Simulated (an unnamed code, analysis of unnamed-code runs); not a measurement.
# CaC2 (C2/m), nudged elastic band: Li_i hop between interstitial places (q = +1), part 2 of 4

How high is the barrier when Li changes place in CaC2 (C2/m)? The case: Li_i hop between interstitial places, charge +1, in a cell of 36 host atoms with 1 Li put in.

unnamed code; plane-wave PAW DFT, r2SCAN; nudged elastic band between two relaxed defect structures at fixed charge in a uniform background.

So far: Starting point; Relaxation of the start point, charge +1.

## Step 3: Relaxation of the end point, charge +1

Level of this step: plane-wave PAW DFT, r2SCAN; relaxation of all atoms of a defect supercell at fixed charge in a uniform background (unnamed code).

The end point is relaxed in the same cell and settings, so that the two energies compare.

qp1.end/input.yaml reads:

```yaml
crystal:
  lattice:
    - [0.0, -11.47202954, 0.0]
    - [-7.16182549, 3.82400985, 0.00052577]
    - [2.16598813, 0.0, -7.07814921]
  atoms:
    - { symbol: Ca, position: [0.06770079, 0.20310236, 0.24657395] }
    - { symbol: Ca, position: [0.26563255, 0.29689764, 0.75342605] }
    - { symbol: C, position: [0.30694208, 0.42082625, 0.43576593] }
[... 9 atom lines left out ...]
    - { symbol: Ca, position: [0.40103412, 0.20310236, 0.24657395] }
[... 1 atom line left out ...]
    - { symbol: C, position: [0.64027542, 0.42082625, 0.43576593] }
    - { symbol: C, position: [0.35972458, 0.07917375, 0.56423407] }
[... 1 atom line left out ...]
    - { symbol: C, position: [0.4839892, 0.45196759, 0.05822773] }
[... 1 atom line left out ...]
    - { symbol: Ca, position: [0.59896588, 0.79689764, 0.75342605] }
    - { symbol: C, position: [0.64027542, 0.92082625, 0.43576593] }
    - { symbol: C, position: [0.35972458, 0.57917375, 0.56423407] }
    - { symbol: C, position: [0.5160108, 0.54803241, 0.94177227] }
[... 7 atom lines left out ...]
    - { symbol: Ca, position: [0.73436745, 0.70310236, 0.24657395] }
[... 2 atom lines left out ...]
    - { symbol: C, position: [0.69305792, 0.57917375, 0.56423407] }
[... 2 atom lines left out ...]
    - { symbol: Li, position: [0.528, 0.5839, 0.385] }
total_charge: 1
basis:
  ecutwfc: 500
  xc_grid: 2
hamiltonian:
  xc: r2scan
kpoints:
  mp_grid: { grid: [1, 1, 1] }
scf:
  occupations: { method: fixed }
  max_iter: 60
output:
  forces: true
relax:
  f_tol: 0.02
  max_steps: 70
  random_displacement: { amplitude: 0.03, seed: 5116 }
```

Command:

```
> dft run input.yaml --threads 4 --pin off --max-ram 7536MiB --backend cpu --events-out ev --progress --plain --runs-dir out
```

Numbers of over 12 decimals in the logs are rounded to 6 here.

Log:

```text
[...]
Crystal: 37 atoms, lattice volume = 581.532 Å³
Basis set: ecut = 500 eV, 14771 PW (Γ), exchange–correlation on 180×120×108 points (8 copies of the dense FFT grid, shifted against one another)
Bands: 146, of which v1, the nominal top of the filled ones, is band 109 counted from 1 (108 counted from 0)
Symmetry: 1 space group operations
k-points: 1
[...]
SCF iter   1: F=—  HF=-28115.445877 eV  |F-HF|=—  |Δ(HF+E_count)|=         —  Δρ=5.71e-3  dr2=2.23e-1  dr2_τ=4.01e0  ethr=1.77e-3  ⟨swp⟩=5.0  Hψ=491  notcnv=0  defer=34
[...]
SCF iter   7: F=-28115.759504 eV  HF=-28115.759507 eV  |F-HF|=2.92e-6  |Δ(HF+E_count)|=   5.55e-6  Δρ=2.21e-5  dr2=4.64e-6  dr2_τ=4.56e-7  ethr=4.59e-9  ⟨swp⟩=4.0  Hψ=407  notcnv=0
SCF 1 converged in 7 iterations: F = -28115.759504 eV  dr2 = 4.64e-6
[...]
- { symbol: Ca, position: [0.261987, 0.795333, 0.744826] }
    - { symbol: C, position: [0.302551, 0.922468, 0.433951] }
    - { symbol: C, position: [0.021513, 0.580887, 0.559379] }
    - { symbol: C, position: [0.182029, 0.549922, 0.936831] }
    - { symbol: C, position: [0.148791, 0.945756, 0.048599] }
    - { symbol: Ca, position: [0.391225, 0.178831, 0.231635] }
    - { symbol: Ca, position: [0.597069, 0.298041, 0.748478] }
[...]
- { symbol: Ca, position: [0.390901, 0.711928, 0.239286] }
    - { symbol: Ca, position: [0.601873, 0.807132, 0.784589] }
[...]
- { symbol: Ca, position: [0.737686, 0.208529, 0.252727] }
    - { symbol: Ca, position: [0.930367, 0.296750, 0.746242] }
[...]
- { symbol: Ca, position: [0.754898, 0.714865, 0.238512] }
    - { symbol: Ca, position: [0.932457, 0.801300, 0.751004] }
    - { symbol: C, position: [0.983315, 0.923833, 0.435314] }
    - { symbol: C, position: [0.688552, 0.583295, 0.562559] }
    - { symbol: C, position: [0.845396, 0.547322, 0.938523] }
    - { symbol: C, position: [0.820944, 0.961400, 0.059179] }
    - { symbol: Li, position: [0.528295, 0.578649, 0.401779] }
[key lines of the parts left out:]
SCF converged after 3 iterations
Free energy (F): -28117.444913 eV
Fermi energy:    4.113159 eV
```

It took 47 s on 4 threads of Arm Neoverse V1, shared host; peak memory 0.81 GiB.

Relaxation path:

```csv
step,energy less that of the first step (eV),largest force component (eV/Å)
1,0.0000,4.1099
2,-1.4308,0.6133
3,-1.4526,0.6328
4,-1.6624,0.1578
5,-1.6771,0.1661
6,-1.6789,0.2640
7,-1.6837,0.0284
8,-1.6837,0.0283
9,-1.6832,0.0280
10,-1.6848,0.0454
11,-1.6854,0.0099
12,-1.6854,0.0101
```

Relaxation step 9 was tried and not accepted.

The atoms that moved most (Å, from the sites as typed, ahead of the random displacement, the mean shift of all atoms taken out):

```csv
atom,dx,dy,dz,length
C18,-0.141,-0.012,-0.289,0.321
C21,0.249,-0.040,-0.104,0.272
Ca20,0.000,0.003,-0.224,0.224
Ca31,-0.095,-0.193,0.054,0.222
Ca13,0.148,0.017,0.102,0.180
Ca19,-0.073,0.148,0.048,0.171
C28,0.083,0.081,0.094,0.149
Li37,0.080,-0.026,-0.122,0.149
```

Neighbours of Li37 at the end:

```csv
atom,distance (Å)
C18,2.146
C21,2.161
C34,2.170
C3,2.208
C15,2.210
C22,2.219
Ca19,2.717
Ca31,2.725
Ca13,2.771
```

Numbers from this step:

- free energy: -28117.4449 eV
- largest move from the ideal geometry of this structure, a common shift of the far atoms taken out: 0.3315 Å

The relaxation gained 1.685 eV and ended with a largest force component of 0.010 eV/Å. The end lies within 1 meV of the start.

(Continued in part 3 of 4.)

[Logs are printed without paths, hosts, clocks, repeated set-up lines and the standing remarks that a program may print on its own settings, such as how far it seeks lower states.]

[Hosts, paths, dates, database ids (printed as entryN), source tags and the programs' standing remarks are cut or masked in the printed files.]
